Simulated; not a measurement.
## The substitutional impurity Ga_Ca in CaO (Fm-3m) at charge +1

Wanted: the geometry of Ga_Ca at charge +1 in CaO (Fm-3m), and the states that it brings. We take a cell of 54 host atoms with 1 Ca taken out and 1 Ga put in.

Program: an electronic-structure code. Level of theory: plane-wave PAW DFT, r2SCAN; relaxation and single points of a defect supercell at fixed charge in a uniform background. Results are calculated unless marked as measured.

## 1. Starting point

The cell holds 54 atoms: 26 Ca, 27 O and 1 Ga. Cell: a = 10.173 Å, b = 10.173 Å, c = 10.173 Å, α = 60.0°, β = 60.0°, γ = 60.0°. It derives from CaO (space group Fm-3m). Nearest the centre at fractional (0.667, 0.667, 0.333): Ga51 at 0.00 Å, O28 at 2.40 Å, O44 at 2.40 Å, O32 at 2.40 Å, O34 at 2.40 Å, O46 at 2.40 Å, O50 at 2.40 Å, Ca21 at 3.39 Å. The cell carries charge +1.

As a file:

```xyz
54
Lattice="0.0000 7.1931 7.1931 7.1931 0.0000 7.1931 7.1931 7.1931 0.0000" Properties=species:S:1:pos:R:3 pbc="T T T"
Ca    0.0000    0.0000    0.0000
O     2.3977    2.3977    2.3977
Ca    2.3977    2.3977    0.0000
O     4.7954    4.7954    2.3977
Ca    4.7954    4.7954    0.0000
O     7.1931    7.1931    2.3977
Ca    2.3977    0.0000    2.3977
O     4.7954    2.3977    4.7954
Ca    4.7954    2.3977    2.3977
O     7.1931    4.7954    4.7954
Ca    7.1931    4.7954    2.3977
O     9.5908    7.1931    4.7954
Ca    4.7954    0.0000    4.7954
O     7.1931    2.3977    7.1931
Ca    7.1931    2.3977    4.7954
O     9.5908    4.7954    7.1931
Ca    9.5908    4.7954    4.7954
O    11.9885    7.1931    7.1931
Ca    0.0000    2.3977    2.3977
O     2.3977    4.7954    4.7954
Ca    2.3977    4.7954    2.3977
O     4.7954    7.1931    4.7954
Ca    4.7954    7.1931    2.3977
O     7.1931    9.5908    4.7954
Ca    2.3977    2.3977    4.7954
O     4.7954    4.7954    7.1931
Ca    4.7954    4.7954    4.7954
O     7.1931    7.1931    7.1931
Ca    7.1931    7.1931    4.7954
O     9.5908    9.5908    7.1931
Ca    4.7954    2.3977    7.1931
O     7.1931    4.7954    9.5908
Ca    7.1931    4.7954    7.1931
O     9.5908    7.1931    9.5908
Ca    9.5908    7.1931    7.1931
O    11.9885    9.5908    9.5908
Ca    0.0000    4.7954    4.7954
O     2.3977    7.1931    7.1931
Ca    2.3977    7.1931    4.7954
O     4.7954    9.5908    7.1931
Ca    4.7954    9.5908    4.7954
O     7.1931   11.9885    7.1931
Ca    2.3977    4.7954    7.1931
O     4.7954    7.1931    9.5908
Ca    4.7954    7.1931    7.1931
O     7.1931    9.5908    9.5908
Ca    7.1931    9.5908    7.1931
O     9.5908   11.9885    9.5908
Ca    4.7954    4.7954    9.5908
O     7.1931    7.1931   11.9885
Ga    7.1931    7.1931    9.5908
O     9.5908    9.5908   11.9885
Ca    9.5908    9.5908    9.5908
O    11.9885   11.9885   11.9885
```

Known beforehand: the electronic dielectric constant, 3.85, and the static one, 16.67, computed on the host (DFPT, PBEsol, on the r2SCAN cell), and a cell off the functional's own equilibrium shifts the ionic part.

The cell's shortest repeat is 10.2 Å.

## 2. Relaxation, r2SCAN

Each atom starts 0.05 Å or so off its site in a random direction: a symmetric start keeps its symmetry, and would miss off-centre moves and Jahn–Teller distortions. Forces are taken at one point at (¼, ¼, ¼). The cell holds 1 electron fewer than the neutral one, with a uniform background that keeps it neutral on the whole.

qp1.relax/input.yaml reads:

```yaml
crystal:
  lattice:
    - [0.0, 2.39769239, 2.39769239]
    - [2.39769239, 0.0, 2.39769239]
    - [2.39769239, 2.39769239, 0.0]
  atoms:
    - { symbol: Ca, position: [0.0, 0.0, 0.0] }
    - { symbol: O, position: [0.5, 0.5, 0.5] }
  supercell: [3, 3, 3]
  defects: [{ substitution: { at: 50, symbol: Ga } }]
total_charge: 1
basis:
  ecutwfc: 500
  xc_grid: 2
hamiltonian:
  xc: r2scan
  pseudopotentials: { kind: paw, paw: { folder: soft_1 } }
kpoints:
  mp_grid: { grid: [1, 1, 1], shift: [0.25, 0.25, 0.25] }
scf:
  occupations: { method: fixed }
  max_iter: 100
output:
  forces: true
  charged_corrections: { epsilon: 3.85, static_epsilon: 16.67 }
relax:
  f_tol: 0.02
  max_steps: 80
  random_displacement: { amplitude: 0.05, seed: 5016 }
checkpoint:
  write: "../qp1.relax.run"
  compress: false
  write_wavefunctions: true
  write_every: 100000
```

The run is started by

```console
$ dft run input.yaml --threads 4 --pin off --max-ram 7536MiB --backend cpu --events-out ev --progress --plain --runs-dir out
```

Numbers of over 12 decimals in the logs are rounded to 6 here.

The log of the run:

```text
[... repeated set-up lines and file paths are left out, and long positions are rounded to six places ...]
Engine: dft, aarch64-unknown-linux-gnu
Pseudopotentials: kind: paw
Pseudopotential: Ca, paw, valence charge 10, recommended cutoff 500 eV (meta_gga), soft_1/Ca.paw
Pseudopotential: O, paw, valence charge 6, recommended cutoff 500 eV (meta_gga), soft_1/O.paw
Pseudopotential: Ga, paw, valence charge 13, recommended cutoff 500 eV (meta_gga), soft_1/Ga.paw
Functional definition: r2SCAN
  parameter k0 = 0.174
  parameter k1 = 0.065
  parameter a1 = 4.9479
  exchange = r2scan_x(k0 = k0, k1 = k1, a1 = a1)
  correlation = r2scan_c
Crystal: 54 atoms, lattice volume = 744.345 Å³
Basis set: ecut = 500 eV, 18883 PW (Γ), exchange–correlation on 150×150×150 points (8 copies of the dense FFT grid, shifted against one another)
Bands: 271, of which v1, the nominal top of the filled ones, is band 217 counted from 1 (216 counted from 0)
Symmetry: 1 space group operations
k-points: 1
Non-local potential: Ca, projectors of the file, l = 0: 3, l = 1: 2, l = 2: 2
Non-local potential: O, projectors of the file, l = 0: 2, l = 1: 2, l = 2: 1
Non-local potential: Ga, projectors of the file, l = 0: 2, l = 1: 2, l = 2: 3, l = 3: 1
PAW form: soft (Blöchl's): semilocal exchange-correlation on the pseudo side does not see the compensation charge
PAW frozen core: Ca, regenerated for the run's functional (the file was generated under x = pbe(κ = 0.804, μ = 0.219515), c = pbe(β = 0.066725))
PAW frozen core: O, regenerated for the run's functional (the file was generated under x = pbe(κ = 0.804, μ = 0.219515), c = pbe(β = 0.066725))
PAW frozen core: Ga, regenerated for the run's functional (the file was generated under x = pbe(κ = 0.804, μ = 0.219515), c = pbe(β = 0.066725))
PAW one-centre angular grid: Ca, 302 points (default); XC on 160 Gauss nodes
PAW one-centre angular grid: O, 302 points (default); XC on 160 Gauss nodes
PAW one-centre angular grid: Ga, 590 points (default); XC on 160 Gauss nodes
Initial density: superposition of atomic densities (chi_scale 0.1, normalization cell, long waves kept (reshape's long-wave potential 0.13 eV rms))
Initial wavefunctions: pseudopotential atomic-orbital guess
Functional: x = r2scan, c = r2scan; τ floored in thin density (d = 2e-4 eV/Å³)
SCF iter   1: F=—  HF=-66620.891880 eV  |F-HF|=—  |Δ(HF+E_count)|=         —  Δρ=8.76e-2  dr2=5.91e1  dr2_τ=1.26e0  ethr=3.10e-3  ⟨swp⟩=5.0  Hψ=831  notcnv=0  defer=53
preconditioner: auto → Resta (q_TF=auto, 2.494 Å⁻¹)  ε∞=3.1  [insulator: Δε(μ)=3.095 eV  Ē_g=18.187 eV  n_scr=180 (ndim 8)  ℏωp=26.6 eV  f_vac=0.000  ε∞_Penn≈3.1]
SCF iter   2: F=—  HF=-66612.558571 eV  |F-HF|=—  |Δ(HF+E_count)|=    8.33e0  Δρ=3.69e-2  dr2=1.24e1  dr2_τ=1.40e0  ethr=3.10e-3  ⟨swp⟩=4.0  Hψ=522  notcnv=0  defer=52
SCF iter   3: F=—  HF=-66611.869055 eV  |F-HF|=—  |Δ(HF+E_count)|=   6.90e-1  Δρ=1.84e-2  dr2=2.36e0  dr2_τ=2.38e-1  ethr=2.85e-3  ⟨swp⟩=2.0  Hψ=406  notcnv=0  defer=52
SCF iter   4: F=—  HF=-66612.484284 eV  |F-HF|=—  |Δ(HF+E_count)|=   6.15e-1  Δρ=5.36e-3  dr2=1.77e-1  dr2_τ=1.37e-2  ethr=5.44e-4  ⟨swp⟩=6.0  Hψ=521  notcnv=0  defer=51
SCF iter   5: F=—  HF=-66612.553427 eV  |F-HF|=—  |Δ(HF+E_count)|=   6.91e-2  Δρ=2.26e-3  dr2=3.76e-2  dr2_τ=3.38e-3  ethr=4.08e-5  ⟨swp⟩=4.0  Hψ=342  notcnv=0  defer=52
SCF iter   6: F=—  HF=-66612.542882 eV  |F-HF|=—  |Δ(HF+E_count)|=   1.05e-2  Δρ=7.55e-4  dr2=3.29e-3  dr2_τ=3.89e-4  ethr=8.67e-6  ⟨swp⟩=3.0  Hψ=339  notcnv=0  defer=52
SCF iter   7: F=—  HF=-66612.545466 eV  |F-HF|=—  |Δ(HF+E_count)|=   2.58e-3  Δρ=3.57e-4  dr2=7.39e-4  dr2_τ=8.65e-5  ethr=7.59e-7  ⟨swp⟩=2.0  Hψ=405  notcnv=0  defer=52
SCF iter   8: F=—  HF=-66612.545421 eV  |F-HF|=—  |Δ(HF+E_count)|=   4.45e-5  Δρ=9.98e-5  dr2=3.83e-5  dr2_τ=7.41e-6  ethr=1.70e-7  ⟨swp⟩=2.0  Hψ=336  notcnv=0  defer=52
SCF iter   9: F=-66612.545433 eV  HF=-66612.545435 eV  |F-HF|=2.72e-6  |Δ(HF+E_count)|=   1.43e-5  Δρ=3.23e-5  dr2=5.84e-6  dr2_τ=7.48e-7  ethr=2.30e-9  ⟨swp⟩=4.0  Hψ=790  notcnv=0
SCF 1 converged in 9 iterations: F = -66612.545433 eV  dr2 = 5.84e-6
  greatest PAW one-centre occupation: 0.995 electrons in one spin orbital (limit 2), on the Ga atom at site 50 (counted from 0), in its partial waves of l = 2
relax step   1: F+E_penalty+E_count = -66612.54543266 eV  Δ(F+E_penalty+E_count) = +0.000e0 eV  max|allowed force component| = 1.899e0 eV/Å  Δτ_max = 0.0000 Å  (9 SCF iters, dr2 threshold 1.00e-5 eV, accepted)
[... the SCF cycles and remarks between the steps are left out from here to the last step ...]
relax step   2: F+E_penalty+E_count = -66614.05912180 eV  Δ(F+E_penalty+E_count) = -1.514e0 eV  max|allowed force component| = 7.555e-1 eV/Å  Δτ_max = 0.1949 Å  (7 SCF iters, dr2 threshold 1.00e-4 eV, accepted)
relax step   3: F+E_penalty+E_count = -66614.59460080 eV  Δ(F+E_penalty+E_count) = -5.355e-1 eV  max|allowed force component| = 6.626e-2 eV/Å  Δτ_max = 0.1213 Å  (6 SCF iters, dr2 threshold 3.57e-5 eV, accepted)
SCF iter   1: F=—  HF=-66614.588341 eV  |F-HF|=—  |Δ(HF+E_count)|=         —  Δρ=6.80e-4  dr2=3.86e-3  dr2_τ=2.48e-2  ethr=7.00e-6  ⟨swp⟩=5.0  Hψ=547  notcnv=0  defer=51
SCF iter   2: F=—  HF=-66614.597093 eV  |F-HF|=—  |Δ(HF+E_count)|=   8.75e-3  Δρ=2.89e-4  dr2=5.66e-4  dr2_τ=9.60e-5  ethr=8.89e-7  ⟨swp⟩=2.0  Hψ=504  notcnv=0  defer=51
SCF iter   3: F=—  HF=-66614.596994 eV  |F-HF|=—  |Δ(HF+E_count)|=   9.91e-5  Δρ=1.28e-4  dr2=1.18e-4  dr2_τ=1.83e-5  ethr=1.30e-7  ⟨swp⟩=2.0  Hψ=411  notcnv=0  defer=50
SCF iter   4: F=—  HF=-66614.596966 eV  |F-HF|=—  |Δ(HF+E_count)|=   2.83e-5  Δρ=3.97e-5  dr2=8.17e-6  dr2_τ=1.10e-6  ethr=2.72e-8  ⟨swp⟩=2.0  Hψ=334  notcnv=0  defer=47
SCF iter   5: F=—  HF=-66614.598405 eV  |F-HF|=—  |Δ(HF+E_count)|=   1.44e-3  Δρ=1.58e-5  dr2=1.54e-6  dr2_τ=2.09e-7  ethr=1.88e-9  ⟨swp⟩=2.0  Hψ=429  notcnv=0  defer=47
SCF iter   6: F=—  HF=-66614.598405 eV  |F-HF|=—  |Δ(HF+E_count)|=   3.79e-7  Δρ=5.13e-6  dr2=1.21e-7  dr2_τ=1.40e-8  ethr=3.55e-10  ⟨swp⟩=2.0  Hψ=337  notcnv=0  defer=47
SCF iter   7: F=-66614.598405 eV  HF=-66614.598405 eV  |F-HF|=4.22e-9  |Δ(HF+E_count)|=   4.17e-8  Δρ=1.87e-6  dr2=1.95e-8  dr2_τ=3.43e-9  ethr=2.30e-11  ⟨swp⟩=4.0  Hψ=704  notcnv=0
SCF 4 converged in 7 iterations: F = -66614.598405 eV  dr2 = 1.95e-8
relax step   4: F+E_penalty+E_count = -66614.59840493 eV  Δ(F+E_penalty+E_count) = -3.804e-3 eV  max|allowed force component| = 9.366e-3 eV/Å  Δτ_max = 0.0073 Å  (7 SCF iters, accepted)
NSCF: frozen V_eff on 1 k-points
the band table was solved once a step of the walk had ended and its energy, with any forces and stress, was formed, with the checks that follow a solve (1230 applications of the Hamiltonian). They found nothing against the state; [...]
iter 1 solved again at ethr=4.57e-12 eV; its pass at ethr=3.10e-3 eV (dr2=1.99e-8 eV) is discarded
SCF iter   1: F=—  HF=-66614.598405 eV  |F-HF|=—  |Δ(HF+E_count)|=         —  Δρ=1.87e-6  dr2=1.96e-8  dr2_τ=3.43e-9  ethr=4.57e-12  ⟨swp⟩=1.0  Hψ=753  notcnv=0
SCF iter   2: F=-66614.598405 eV  HF=-66614.598405 eV  |F-HF|=5.09e-10  |Δ(HF+E_count)|=   1.95e-9  Δρ=8.57e-7  dr2=4.67e-9  dr2_τ=6.64e-10  ethr=4.51e-12  ⟨swp⟩=3.0  Hψ=603  notcnv=0
SCF 5 converged in 2 iterations: F = -66614.598405 eV  dr2 = 4.67e-9
NSCF: frozen V_eff on 1 k-points
the band table was solved once a step of the walk had ended and its energy, with any forces and stress, was formed, with the checks that follow a solve (873 applications of the Hamiltonian). They found nothing against the state; [...]
SCF converged after 2 iterations
Free energy (F): -66614.598405 eV
Harris-Foulkes:  -66614.598405 eV  (|F-HF|=5.09e-10)
Internal energy: -66614.598405 eV  (E = F + TS)
E sigma→0 (E₀):  -66614.598405 eV
Fermi energy:    7.317116 eV
--- Per-component energies (eV) ---
  E_band       = -3004.813757
  E_kinetic    = 11350.673510
  E_local      = -25035.337689  (includes V_loc(G=0)·N_el)
  E_nonlocal   = 3637.371645
  E_hartree    = 8794.623348
  E_xc         = -5319.299030
  E_vxc        = -7551.558667  (∫ρ·V_xc dr)
  E_paw        = -29109.341080  (= ΣΔE_a)
  E_vpaw       = -3459.215385  (= ΣTr[D̂ρ^β])
  E_aug_tail   = 0.007311  (compensation charges beyond the density's cutoff)
  E_vtau       = 463.999573  (kinetic-family band-sum trace: ∫τ·v_τ [+ j·A + Jᵃ·Aᵃ] dr)
  E_ewald      = -30926.043641
  E_core_change = -7.252780  (= ΣΔE_core)
  E_smearing   = -0.000000  (= −TS)
  E_closure    = 0.000000  (closes the sum)
  E_deformation_potential = 19.142000  (in the stress; not in F)
  Σ components = -66614.598405   (vs F -66614.598405, Δ=0.00e0)
--- Forces (eV/Å), atoms counted from 1 ---
  atom   1  Ca    -0.00039635    -0.00208814     0.00063437
  atom   2  O      0.00183411     0.00022857     0.00139464
  [... 25 atoms left out ...]
  atom  28  O      0.00014790    -0.00105901     0.00814596
  [... 3 atoms left out ...]
  atom  32  O      0.00038814     0.00708009     0.00043270
  atom  33  Ca    -0.00117355    -0.00389159    -0.00141222
  atom  34  O     -0.00742233     0.00093871     0.00156645
  atom  35  Ca     0.00427721    -0.00062145    -0.00283195
  [... 8 atoms left out ...]
  atom  44  O      0.00831486    -0.00136731    -0.00063503
  atom  45  Ca    -0.00310487    -0.00307963    -0.00272086
  atom  46  O      0.00192562    -0.00993312     0.00282141
  [... 3 atoms left out ...]
  atom  50  O      0.00169901     0.00043401    -0.00783965
  atom  51  Ga     0.00053579    -0.00039301     0.00100950
  [... 3 atoms left out ...]
  max |Σ_I F_I| component: 5.68e-2 eV/Å
--- Charged-cell corrections in eV (Makov–Payne, q = +1.000 e, ε = 16.670) ---
  F (periodic)     = -66614.598405  (uncorrected; the corrections below are reported, never added to it)
  E_corr1          = +0.137647  (monopole, q²α_M/2εL)
  F Makov-Payne    = -66614.460758  (F + E_corr1; no measured alignment; for a localised charge, not one spread in a band: unchecked)
  no potential alignment in this run, which stands beside a crystal: run the host's input off dft write-host-input, and read the two finished runs by dft place-levels (neither reads a slab, a wire or a sheet, whose cell leaves a vacuum)
--- Band table (eV) ---
  k-point 0: bands = ["-31.8480", "-31.8109", "-31.8100", "-31.8095", [... 263 left out ...] "15.6855", "15.7682", "15.7684", "15.8214"]
--- Relaxed structure (4 steps of the walk, 4 accepted, 0 SCFs on fresh bases) ---
  F+E_penalty+E_count = -66614.59840493 eV   max|allowed force component| = 9.366e-3 eV/Å
  atoms:
    - { symbol: Ca, position: [0.000795, 0.001788, -0.001200] }
    - { symbol: O, position: [0.166529, 0.167515, 0.165091] }
    [... 25 atoms left out ...]
    - { symbol: O, position: [0.516685, 0.517635, 0.482980] }
    [... 3 atoms left out ...]
    - { symbol: O, position: [0.516636, 0.817322, 0.183285] }
    - { symbol: Ca, position: [0.335349, 0.667468, 0.333149] }
    - { symbol: O, position: [0.516720, 0.817278, 0.482966] }
    - { symbol: Ca, position: [0.335363, 0.667482, 0.664304] }
    [... 8 atoms left out ...]
    - { symbol: O, position: [0.816334, 0.517649, 0.183339] }
    - { symbol: Ca, position: [0.666486, 0.336358, 0.333143] }
    - { symbol: O, position: [0.816473, 0.517501, 0.483137] }
    [... 3 atoms left out ...]
    - { symbol: O, position: [0.816384, 0.817332, 0.183311] }
    - { symbol: Ga, position: [0.666468, 0.667469, 0.333171] }
    [... 3 atoms left out ...]
```

It took 77 s on 4 threads of Arm Neoverse V1, shared host; peak memory 1.9 GiB.

Step by step:

| step | energy less that of the first step (eV) | largest force component (eV/Å) |
| --- | --- | --- |
| 1 | 0.0000 | 1.8989 |
| 2 | -1.5137 | 0.7555 |
| 3 | -2.0492 | 0.0663 |
| 4 | -2.0530 | 0.0094 |

The atoms that moved most (Å, from the sites as typed, ahead of the random displacement, the mean shift of all atoms taken out):

| atom | dx | dy | dz | length |
| --- | --- | --- | --- | --- |
| O34 | -0.243 | 0.000 | 0.000 | 0.243 |
| O44 | 0.242 | 0.000 | 0.000 | 0.242 |
| O28 | 0.000 | 0.000 | 0.242 | 0.242 |
| O50 | 0.000 | 0.000 | -0.242 | 0.242 |
| O32 | 0.000 | 0.242 | 0.000 | 0.242 |
| O46 | 0.000 | -0.240 | 0.000 | 0.240 |
| Ca13 | 0.016 | 0.000 | -0.016 | 0.022 |
| Ca21 | -0.016 | 0.016 | 0.000 | 0.022 |

The largest force component ends at 0.0094 eV/Å, within the tolerance of 0.02 eV/Å. The energy fell by 2.05 eV, counted from the randomly displaced start.

Neighbours of Ga51 at the end:

| atom | distance (Å) |
| --- | --- |
| O34 | 2.155 |
| O28 | 2.155 |
| O44 | 2.155 |
| O32 | 2.156 |
| O50 | 2.156 |
| O46 | 2.158 |
| Ca45 | 3.368 |
| Ca35 | 3.368 |
| Ca21 | 3.368 |
| Ca33 | 3.368 |
| Ca47 | 3.369 |
| Ca49 | 3.369 |
| Ca9 | 3.369 |
| Ca37 | 3.369 |
| Ca13 | 3.369 |
| Ca53 | 3.369 |

[end of part 1 of 2]

[Logs are printed without paths, hosts, clocks, repeated set-up lines and the standing remarks that a program may print on its own settings, such as how far it seeks lower states.]

[Hosts, paths, dates, database ids (printed as entryN), source tags and the programs' standing remarks are cut or masked in the printed files.]

[A defect's name tells the site on which it was built; relaxed atoms can leave that site.]

[For some hosts the program warned that the k-mesh of the response run may be too coarse for force constants and the static dielectric constant; such warnings are not shown here.]
